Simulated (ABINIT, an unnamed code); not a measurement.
# SiC (Moissanite): Bethe-Salpeter spectra with ABINIT, part 2 of 3

Wanted: excitons and ε₂ of SiC (Moissanite), with cost.

ABINIT 10.8.3.22 (patched build) and the unnamed code; LDA and many-body steps on it, plane waves. Known limits of the many-body steps: not at the basis limit; coarse k mesh; bindings not settled in the k mesh.

So far. Step 5 (Excitons): The lowest state lies at 4.301 eV, 0.584 eV under the direct gap. Step 6 (Triplet (no exchange term)): The lowest triplet lies at 4.253 eV; without spin-orbit coupling triplets are dark, so no spectrum is read.

## 7. Beyond Tamm-Dancoff

Level of this step: Bethe-Salpeter equation on LDA with a scissors shift, plane waves, norm-conserving pseudopotentials (ABINIT).

run.abi reads:

```
acell 3*1.0 Angstrom
rprim 
  3.075999999976 0.000000000005 0.000000000000
  -1.537999999993 2.663894142018 0.000000000000
  0.000000000000 0.000000000000 5.048000000000
ntypat 2
znucl 14 6
natom 4
typat 1 1 2 2
xred 
  0.333333333333 0.666666666667 0.000000000000
  0.666666666667 0.333333333333 0.500000000000
  0.333333333333 0.666666666667 0.385000000000
  0.666666666667 0.333333333333 0.885000000000
pp_dirpath "pseudos"
pseudos "Si.upf, C.upf"
ecut 37
ngkpt 3 3 2
nshiftk 1
shiftk 0 0 0
kptopt 1
chksymbreak 0
istwfk *1
occopt 1
irdwfk 1
optdriver 99
bs_calctype 1
mbpt_sciss 0.574 eV
bs_loband 4
nband 10
bs_exchange_term 1
bs_coulomb_term 11
bs_coupling 1
bs_algorithm 1
bs_freq_mesh 0 9 0.05 eV
zcut 0.15 eV
ecuteps 4
ecutwfn 18.5
inclvkb 2
irdscr 1
indata_prefix "in"
outdata_prefix "out"
tmpdata_prefix "tmp"
```

Launch:

```
$ abinit run.abi > log
```

Numbers of over 12 decimals in the logs are rounded to 6 here.

Log:

```text
.Version 10.8.3.22 of ABINIT. v10.8.2 released Aug 2026.

 Symmetries : space group P6_3 m c (#186); Bravais hP (primitive hexag.)
[... echo of the input left out ...]
== DATASET  1 ==================================================================
-   mpi_nproc: 1, omp_nthreads: -1 (-1 if OMP is not activated)

--- !DatasetInfo
iteration_state: {dtset: 1, }
dimensions: {natom: 4, nkpt: 6, mband: 10, nsppol: 1, nspinor: 1, nspden: 1, mpw: 1099, }
cutoff_energies: {ecut:  18.5, pawecutdg:  -1.0, }
electrons: {nelect:   1.60000000E+01, charge:   0.00000000E+00, occopt:   1.00000000E+00, tsmear:   1.00000000E-02, }

 Exciton: Calculation of dielectric properties by solving the Bethe-Salpeter equation
 in frequency domain and reciprocal space on a transitions basis set.
 Based on a program developed by L. Reining, V. Olevano, F. Sottile,
 S. Albrecht, and G. Onida. Incorporated in ABINIT by M. Giantomassi.

.Using double precision arithmetic ; gwpc =  8

[... cell and pseudopotentials left out ...]
--------------------------------------------------------------------------------

 ==== K-mesh for the wavefunctions ====
 Number of points in the irreducible wedge :     6
[... list of points left out ...]
 Together with 12 symmetry operations and time-reversal symmetry
 yields    18 points in the full Brillouin Zone.

 ==== Q-mesh for the screening function ====
 Number of points in the irreducible wedge :     6
[... list of points left out ...]
 Together with 12 symmetry operations and time-reversal symmetry
 yields    18 points in the full Brillouin Zone.

 vcoul_init : cutoff-mode = AUXILIARY_FUNCTION
 q-points for optical limit:   1
     1)      0.000010    0.000020    0.000030
 setmesh: FFT mesh size selected  =    18x   18x   30
[...]
q = (  0.000000  0.000000  1.518233) [r.l.u.]
 q = (  0.925135 -0.462568  0.000000) [r.l.u.]
 q = (  0.000000  0.801191  0.000000) [r.l.u.]
 q = (  0.000000  0.000000  1.518233) [r.l.u.]
 Number of electrons calculated from density =   15.9964; Expected =   16.0000
 average of density, n =  0.057306
 r_s =    1.6090
 omega_plasma =   23.0918 [eV]

. Writing resonant excitonic Hamiltonian on file out_BSR; file size=   0.00 [Gb].
. Writing coupling excitonic Hamiltonian on file out_BSC; file size=   0.00 [Gb].
. Direct diagonalization of the full excitonic Hamiltonian, Matrix size= 360
. Using LAPACK sequential version to solve FHv = ev with H positive definite.
 First excitonic eigenvalue:    4.31 [eV].
 Last  excitonic eigenvalue:   14.54 [eV].

 GW  direct gap       4.89  0.00 [eV]
 EXC direct gap       4.31  0.00 [eV]
 EXC binding energy   0.57  0.00 [eV]

 Excitonic eigenvalues up to the GW energy gap [eV]
181 (  4.31  0.00)
182 (  4.31  0.00)
183 (  4.33  0.00)
184 (  4.52  0.00)
185 (  4.52  0.00)
186 (  4.53  0.00)
187 (  4.79  0.00)

 Macroscopic dielectric function:
 omega [eV] <KS_RPA_nlf>  <GW_RPA_nlf>  <BSE>
   0.0000   6.7930   0.0000   6.3068   0.0000   6.8919  -0.0000
   0.0500   6.7934   0.0022   6.3071   0.0017   6.8923   0.0025
   0.1000   6.7945   0.0045   6.3080   0.0034   6.8935   0.0049
[...]
0.4000   6.8168   0.0180   6.3251   0.0138   6.9181   0.0198
   0.4500   6.8231   0.0203   6.3300   0.0155   6.9251   0.0223

 Writing KS-RPA macroscopic dielectric function without local fields to file: out_RPA_NLF_MDF
 Writing GW-RPA macroscopic dielectric function without local fields to file: out_GW_NLF_MDF
 Writing EXC Macroscopic dielectric function to file: out_EXC_MDF

== END DATASET(S) ==============================================================
================================================================================

 -outvars: echo values of variables after computation  --------
           etotal      0.0000000000E+00
            nband          10
             nkpt           6
          spgroup         186
 [... the other variables as echoed above ...]

 Calculation completed.
```

Numbers from this step:

- direct gap of the transition levels: 4.885 eV
- transitions in the window: 180
- lowest state: 4.31 eV
- binding of the lowest state below the direct gap: 0.5750 eV
- Coulomb term of one mesh cell: 0.5128 eV

The binding is 1.1 times the screened Coulomb term of one mesh cell (0.51 eV), so it is not shown settled.

The lowest state lies at 4.310 eV, 0.575 eV under the direct gap.

## 8. RPA with local fields (no direct term)

run.abi, as its differences from that of step 7:

```diff
@@ -28,9 +28,9 @@
 mbpt_sciss 0.574 eV
-bs_loband 4
-nband 10
+bs_loband 3
+nband 14
 bs_exchange_term 1
-bs_coulomb_term 11
-bs_coupling 1
-bs_algorithm 1
-bs_freq_mesh 0 9 0.05 eV
+bs_coulomb_term 0
+bs_coupling 0
+bs_algorithm 2
+bs_freq_mesh 0 11 0.1 eV
 zcut 0.15 eV
@@ -40,2 +40,4 @@
 irdscr 1
+bs_haydock_niter 300
+bs_haydock_tol -0.02 0
 indata_prefix "in"
```

Launch:

```
$ abinit run.abi > log
```

Log:

```text
.Version 10.8.3.22 of ABINIT. v10.8.2 released Aug 2026.

 Symmetries : space group P6_3 m c (#186); Bravais hP (primitive hexag.)
[... echo of the input left out ...]
== DATASET  1 ==================================================================
-   mpi_nproc: 1, omp_nthreads: -1 (-1 if OMP is not activated)

--- !DatasetInfo
iteration_state: {dtset: 1, }
dimensions: {natom: 4, nkpt: 6, mband: 14, nsppol: 1, nspinor: 1, nspden: 1, mpw: 1099, }
cutoff_energies: {ecut:  18.5, pawecutdg:  -1.0, }
[...]
0.1000   9.0230   0.0054   8.3986   0.0042   8.0968   0.0037
   0.2000   9.0284   0.0107   8.4027   0.0083   8.1006   0.0075
[...]
0.8000   9.1369   0.0442   8.4868   0.0341   8.1761   0.0306
   0.9000   9.1683   0.0501   8.5111   0.0386   8.1978   0.0347

== END DATASET(S) ==============================================================
================================================================================

 -outvars: echo values of variables after computation  --------
           etotal      0.0000000000E+00
            nband          14
             nkpt           6
          spgroup         186
 [... the other variables as echoed above ...]

 Calculation completed.
```

This step gave:

| Property | Result |
| --- | --- |
| direct gap of the transition levels | 4.885 eV |
| transitions in the window | 648 |

## 9. Dielectric constant by perturbation theory

This step: unnamed code; DFT, LDA, linear response to an electric field, plane waves, PAW.

ε∞ sets how strongly the crystal screens. Perturbation theory gives it with local fields and without a sum over empty bands.

input.yaml reads:

```yaml
crystal:
  lattice:
    - [3.076, 0.0, 0.0]
    - [-1.538, 2.663894142, 0.0]
    - [0.0, 0.0, 5.048]
  atoms:
    - { symbol: Si, position: [0.3333333333, 0.6666666667, 0.0] }
    - { symbol: Si, position: [0.6666666667, 0.3333333333, 0.5] }
    - { symbol: C, position: [0.3333333333, 0.6666666667, 0.385] }
    - { symbol: C, position: [0.6666666667, 0.3333333333, 0.885] }
kpoints:
  mp_grid: { grid: [9, 9, 4] }
hamiltonian:
  xc: lda
scf:
  occupations: { method: fixed }
dielectric: {}
```

Launch:

```
$ dft run input.yaml --threads 1 --pin off --max-ram 1382MiB --backend cpu --events-out ev --progress --plain --runs-dir out
```

Log:

```text
Engine: dft, aarch64-unknown-linux-gnu
Pseudopotentials: kind: paw
Pseudopotential: Si, paw, valence charge 4, recommended cutoff 420 eV (normal), Si.paw
Pseudopotential: C, paw, valence charge 4, recommended cutoff 420 eV (normal), C.paw
Functional definition: SPW92
  exchange = slater_x
  correlation = pw_c
Crystal: 4 atoms, lattice volume = 41.364 Å³
[...]
0.00000    2.68555    0.00000
[...]
site 2:
[...]
0.00000    0.00000   -2.92412
    site 3:
        -2.68555   -0.00000    0.00000
         0.00000   -2.68555    0.00000
        -0.00000   -0.00000   -2.92412
  Z* charge neutrality: 3.207e-4 e pre-enforcement
  solved inside a basis spanned on kpoints, on 12×12×6 k-points, its susceptibility summed on 14×14×8: ε∞ is read to err by 2.4e-2, Z* by 1.1e-2 e (field_mesh: kpoints solves on kpoints); Z* is corrected for what the basis lacks
[key lines of the parts left out:]
SCF converged after 7 iterations
Free energy (F): -1704.347171 eV
Fermi energy:    9.542527 eV
```

Elapsed: 93 s, on 1 thread; peak memory 0.56 GiB.

The field response gives a mean ε∞ of 7.08, which the model screening below takes as its input.

## 10. Model screening

This step: ABINIT 10.8.3.22 (patched build); Bethe-Salpeter equation on LDA with a scissors shift, plane waves, norm-conserving pseudopotentials.

run.abi, as its differences from that of step 8:

```diff
@@ -31,3 +31,3 @@
 bs_exchange_term 1
-bs_coulomb_term 0
+bs_coulomb_term 21
 bs_coupling 0
@@ -39,3 +39,4 @@
 inclvkb 2
-irdscr 1
+mdf_epsinf 7.07
+irdden 1
 bs_haydock_niter 300
```

Launch:

```
$ abinit run.abi > log
```

Log:

```text
.Version 10.8.3.22 of ABINIT. v10.8.2 released Aug 2026.

 Symmetries : space group P6_3 m c (#186); Bravais hP (primitive hexag.)
[... echo of the input left out ...]
== DATASET  1 ==================================================================
-   mpi_nproc: 1, omp_nthreads: -1 (-1 if OMP is not activated)

--- !DatasetInfo
iteration_state: {dtset: 1, }
dimensions: {natom: 4, nkpt: 6, mband: 14, nsppol: 1, nspinor: 1, nspden: 1, mpw: 1099, }
cutoff_energies: {ecut:  18.5, pawecutdg:  -1.0, }
[...]
0.1000   9.0230   0.0054   8.3986   0.0042   9.6479   0.0067
   0.2000   9.0284   0.0107   8.4027   0.0083   9.6546   0.0135
[...]
0.8000   9.1369   0.0442   8.4868   0.0341   9.7913   0.0557
   0.9000   9.1683   0.0501   8.5111   0.0386   9.8309   0.0633

== END DATASET(S) ==============================================================
================================================================================

 -outvars: echo values of variables after computation  --------
           etotal      0.0000000000E+00
            nband          14
             nkpt           6
          spgroup         186
 [... the other variables as echoed above ...]

 Calculation completed.
```

Numbers from this step:

```yaml
direct_gap_of_the_transition_levels: 4.885 eV
transitions_in_the_window: 648
coulomb_term_of_one_mesh_cell: 0.6380 eV
```

Mean over the three Cartesian directions of q; broadening 0.15 eV; transition window only. Limits: finite bands, cutoff and mesh; coarse k mesh; exciton not shown settled in the k mesh. The ε₂ by photon energy; read off at these points:

```tsv
photon energy (eV)	BSE	no electron-hole interaction	Kohn-Sham, no shift
0.00	0	0	0
0.30	0.0203	0.0125	0.0161
0.60	0.0412	0.0253	0.0327
0.90	0.0633	0.0386	0.0501
1.20	0.0875	0.0529	0.0689
1.50	0.115	0.0684	0.0898
1.80	0.146	0.0856	0.113
2.10	0.184	0.105	0.141
2.40	0.229	0.128	0.173
2.70	0.287	0.154	0.213
2.90	0.334	0.175	0.245
3.20	0.425	0.212	0.304
3.50	0.552	0.258	0.383
3.80	0.737	0.318	0.491
4.10	1.03	0.398	0.649
4.40	1.53	0.509	0.898
4.70	2.51	0.672	1.38
5.00	4.89	0.932	2.18
5.30	12.8	1.46	3.63
5.60	68.2	2.24	8.91
5.70	85.3	2.57	13.8
5.90	42.6	3.87	42.3
6.20	31.5	9.90	49.1
6.50	22.4	47.9	47.4
6.80	7.38	51.1	13.8
7.10	3.61	45.8	5.37
7.40	3.56	12.3	4.72
7.70	8.26	5.14	8.63
7.90	14.6	4.46	12.8
8.00	14.2	4.88	17.9
8.20	8.20	7.49	17.2
8.50	11.7	14.1	14.4
8.80	9.35	16.1	14.9
9.10	5.08	14.0	8.28
9.40	4.49	15.4	6.06
9.70	2.15	7.94	2.53
10.00	2.40	5.63	3.96
10.30	2.52	2.49	1.94
10.60	1.05	3.93	1.14
10.90	0.717	1.76	0.790
```

## 11. Empty states on the mesh, 6×6×4 mesh, 24 bands

This step: DFT, LDA, plane waves, norm-conserving pseudopotentials.

run.abi reads:

```
acell 3*1.0 Angstrom
rprim 
  3.075999999976 0.000000000005 0.000000000000
  -1.537999999993 2.663894142018 0.000000000000
  0.000000000000 0.000000000000 5.048000000000
ntypat 2
znucl 14 6
natom 4
typat 1 1 2 2
xred 
  0.333333333333 0.666666666667 0.000000000000
  0.666666666667 0.333333333333 0.500000000000
  0.333333333333 0.666666666667 0.385000000000
  0.666666666667 0.333333333333 0.885000000000
pp_dirpath "pseudos"
pseudos "Si.upf, C.upf"
ecut 37
ngkpt 6 6 4
nshiftk 1
shiftk 0.11 0.21 0.31
kptopt 3
chksymbreak 0
iscf -2
irdden 1
istwfk *1
nband 24
nbdbuf 4
tolwfr 1e-09
nstep 60
prtvol 0
indata_prefix "in"
outdata_prefix "out"
tmpdata_prefix "tmp"
```

Launch:

```
$ abinit run.abi > log
```

Log:

```text
.Version 10.8.3.22 of ABINIT. v10.8.2 released Aug 2026.

 Symmetries : space group P6_3 m c (#186); Bravais hP (primitive hexag.)
[... echo of the input left out ...]
== DATASET  1 ==================================================================
-   mpi_nproc: 1, omp_nthreads: -1 (-1 if OMP is not activated)

--- !DatasetInfo
iteration_state: {dtset: 1, }
dimensions: {natom: 4, nkpt: 144, mband: 24, nsppol: 1, nspinor: 1, nspden: 1, mpw: 3026, }
cutoff_energies: {ecut:  37.0, pawecutdg:  -1.0, }
[...]
-0.30020   -0.17600   -0.04009    0.20722    0.21292    0.25514    0.26040    0.26562
   0.44744    0.49565    0.50933    0.51145    0.54669    0.58231    0.58997    0.67516
   0.67867    0.68994    0.75172    0.82580    0.83436    0.88225    0.90921    0.99841
 prteigrs : prtvol=0 or 1, do not print more k-points.

== END DATASET(S) ==============================================================
================================================================================

 -outvars: echo values of variables after computation  --------
            nband          24
             nkpt         144
          spgroup         186
 [... the other variables as echoed above ...]

 Calculation completed.
```

Numbers from this step:

| Item | Value |
| --- | --- |
| gap | 2.631 eV |
| k of the valence top | 0.0183, 0.035, 0.0775 |
| k of the conduction bottom | -0.315, -0.2983, 0.0775 |
| least direct gap | 4.153 eV |
| k points computed | 144 |
| lowest point of the top converged band, above the valence top | 14.92 eV |

On this mesh the gap is 2.631 eV.

## 12. Denser, shifted k mesh (6×6×4)

This step: Bethe-Salpeter equation on LDA with a scissors shift, plane waves, norm-conserving pseudopotentials.

run.abi, as its differences from that of step 11:

```diff
@@ -22,10 +22,23 @@
 chksymbreak 0
-iscf -2
+istwfk *1
+occopt 1
+irdwfk 1
+optdriver 99
+bs_calctype 1
+mbpt_sciss 0.574 eV
+bs_loband 3
+nband 13
+bs_exchange_term 1
+bs_coulomb_term 21
+bs_coupling 0
+bs_algorithm 2
+bs_freq_mesh 0 11 0.1 eV
+zcut 0.15 eV
+ecuteps 3
+ecutwfn 18.5
+inclvkb 2
+mdf_epsinf 7.07
 irdden 1
-istwfk *1
-nband 24
-nbdbuf 4
-tolwfr 1e-09
-nstep 60
-prtvol 0
+bs_haydock_niter 300
+bs_haydock_tol -0.02 0
 indata_prefix "in"
```

Launch:

```
$ abinit run.abi > log
```

Log:

```text
.Version 10.8.3.22 of ABINIT. v10.8.2 released Aug 2026.

 Symmetries : space group P6_3 m c (#186); Bravais hP (primitive hexag.)
[... echo of the input left out ...]
== DATASET  1 ==================================================================
-   mpi_nproc: 1, omp_nthreads: -1 (-1 if OMP is not activated)

--- !DatasetInfo
iteration_state: {dtset: 1, }
dimensions: {natom: 4, nkpt: 144, mband: 13, nsppol: 1, nspinor: 1, nspden: 1, mpw: 1080, }
cutoff_energies: {ecut:  18.5, pawecutdg:  -1.0, }
[...]
0.1000   6.8242   0.0037   6.3834   0.0029   7.1962   0.0044
   0.2000   6.8279   0.0074   6.3863   0.0058   7.2006   0.0088
[...]
0.8000   6.9033   0.0307   6.4447   0.0237   7.2900   0.0364
   0.9000   6.9250   0.0348   6.4615   0.0268   7.3159   0.0413

== END DATASET(S) ==============================================================
================================================================================

 -outvars: echo values of variables after computation  --------
           etotal      0.0000000000E+00
            nband          13
             nkpt         144
          spgroup         186
 [... the other variables as echoed above ...]

 Calculation completed.
```

Numbers from this step:

```
direct gap of the transition levels : 4.727 eV
transitions in the window           : 4320
Coulomb term of one mesh cell       : 0.3190 eV
```

Mean over the three Cartesian directions of q; broadening 0.15 eV; transition window only. Limits: finite bands, cutoff and mesh; exciton not shown settled in the k mesh. ε₂ against photon energy; read off at these points:

```tsv
photon energy (eV)	BSE	no electron-hole interaction	Kohn-Sham, no shift
0.00	0	0	0
0.30	0.0134	0.00877	0.0113
0.60	0.0271	0.0177	0.0228
0.90	0.0416	0.027	0.035
1.20	0.0575	0.037	0.0482
1.50	0.0752	0.0478	0.0628
1.80	0.0955	0.0599	0.0795
2.10	0.119	0.0736	0.0990
2.40	0.149	0.0896	0.122
2.70	0.185	0.109	0.151
2.90	0.215	0.123	0.175
3.20	0.273	0.150	0.221
3.50	0.354	0.185	0.284
3.80	0.475	0.231	0.378
4.10	0.673	0.295	0.540
4.40	1.06	0.394	0.899
4.70	2.09	0.564	2.25
5.00	6.57	0.957	4.72
5.30	10.9	2.47	6.45
5.60	15.4	4.77	8.38
5.90	20.7	6.73	14.1
6.20	28.3	8.67	17.8
6.50	22.9	14.6	20.6
6.80	16.6	18.1	17.7
7.10	12.3	20.6	13.8
7.40	9.82	17.4	12.5
7.70	8.93	13.5	11.9
8.00	8.64	12.4	11.7
8.20	8.06	12.0	11.3
8.50	7.00	11.8	9.77
8.80	5.77	11.2	8.52
9.10	5.18	9.64	7.83
9.40	4.48	8.43	6.45
9.70	3.78	7.70	5.59
10.00	3.20	6.36	4.75
10.30	2.74	5.57	4.23
10.60	2.23	4.72	3.27
10.90	1.88	4.12	2.58
```

## 13. Empty states on the mesh, 6×6×4 mesh, 24 bands

This step: DFT, LDA, plane waves, norm-conserving pseudopotentials.

run.abi, as its differences from that of step 12:

```diff
@@ -22,23 +22,10 @@
 chksymbreak 0
+iscf -2
+irdden 1
 istwfk *1
-occopt 1
-irdwfk 1
-optdriver 99
-bs_calctype 1
-mbpt_sciss 0.574 eV
-bs_loband 3
-nband 13
-bs_exchange_term 1
-bs_coulomb_term 21
-bs_coupling 0
-bs_algorithm 2
-bs_freq_mesh 0 11 0.1 eV
-zcut 0.15 eV
-ecuteps 3
-ecutwfn 18.5
-inclvkb 2
-mdf_epsinf 7.07
-irdden 1
-bs_haydock_niter 300
-bs_haydock_tol -0.02 0
+nband 24
+nbdbuf 4
+tolwfr 1e-09
+nstep 60
+prtvol 0
 indata_prefix "in"
```

Launch:

```
$ abinit run.abi > log
```

Log:

```text
.Version 10.8.3.22 of ABINIT. v10.8.2 released Aug 2026.

 Symmetries : space group P6_3 m c (#186); Bravais hP (primitive hexag.)
[... echo of the input left out ...]
== DATASET  1 ==================================================================
-   mpi_nproc: 1, omp_nthreads: -1 (-1 if OMP is not activated)

--- !DatasetInfo
iteration_state: {dtset: 1, }
dimensions: {natom: 4, nkpt: 144, mband: 24, nsppol: 1, nspinor: 1, nspden: 1, mpw: 3026, }
cutoff_energies: {ecut:  37.0, pawecutdg:  -1.0, }
[...]
-0.30020   -0.17600   -0.04009    0.20722    0.21292    0.25514    0.26040    0.26562
   0.44744    0.49565    0.50933    0.51145    0.54669    0.58231    0.58997    0.67516
   0.67867    0.68994    0.75172    0.82580    0.83436    0.88225    0.90921    0.99841
 prteigrs : prtvol=0 or 1, do not print more k-points.

== END DATASET(S) ==============================================================
================================================================================

 -outvars: echo values of variables after computation  --------
            nband          24
             nkpt         144
          spgroup         186
 [... the other variables as echoed above ...]

 Calculation completed.
```

Numbers from this step:

```
gap                                                           : 2.631 eV
k of the valence top                                          : 0.0183, 0.035, 0.0775
k of the conduction bottom                                    : -0.315, -0.2983, 0.0775
least direct gap                                              : 4.153 eV
k points computed                                             : 144
lowest point of the top converged band, above the valence top : 14.92 eV
```

On this mesh the gap is 2.631 eV.

(Continued in part 3 of 3.)

[Paths, hosts, dates, memory and timing lines, banners, echoed tables and standing remarks are left out of the program output.]

[Logs are printed without paths, hosts, clocks, repeated set-up lines and the standing remarks that a program may print on its own settings, such as how far it seeks lower states.]

[Runs of the session that timed out or met a known fault of the program may be left out.]

[Hosts, paths, dates, database ids (printed as entryN), source tags and the programs' standing remarks are cut or masked in the printed files.]

[G0W0 gaps are taken among the corrected bands and points alone; a level outside them can change the order at an edge.]

[Where the unnamed code stands beside ABINIT at settings called matched, ABINIT's density can come from a denser mesh and the files from another edition; pairs whose starting gaps differed by over 0.03 eV were left out, so agreement reads better than it is.]
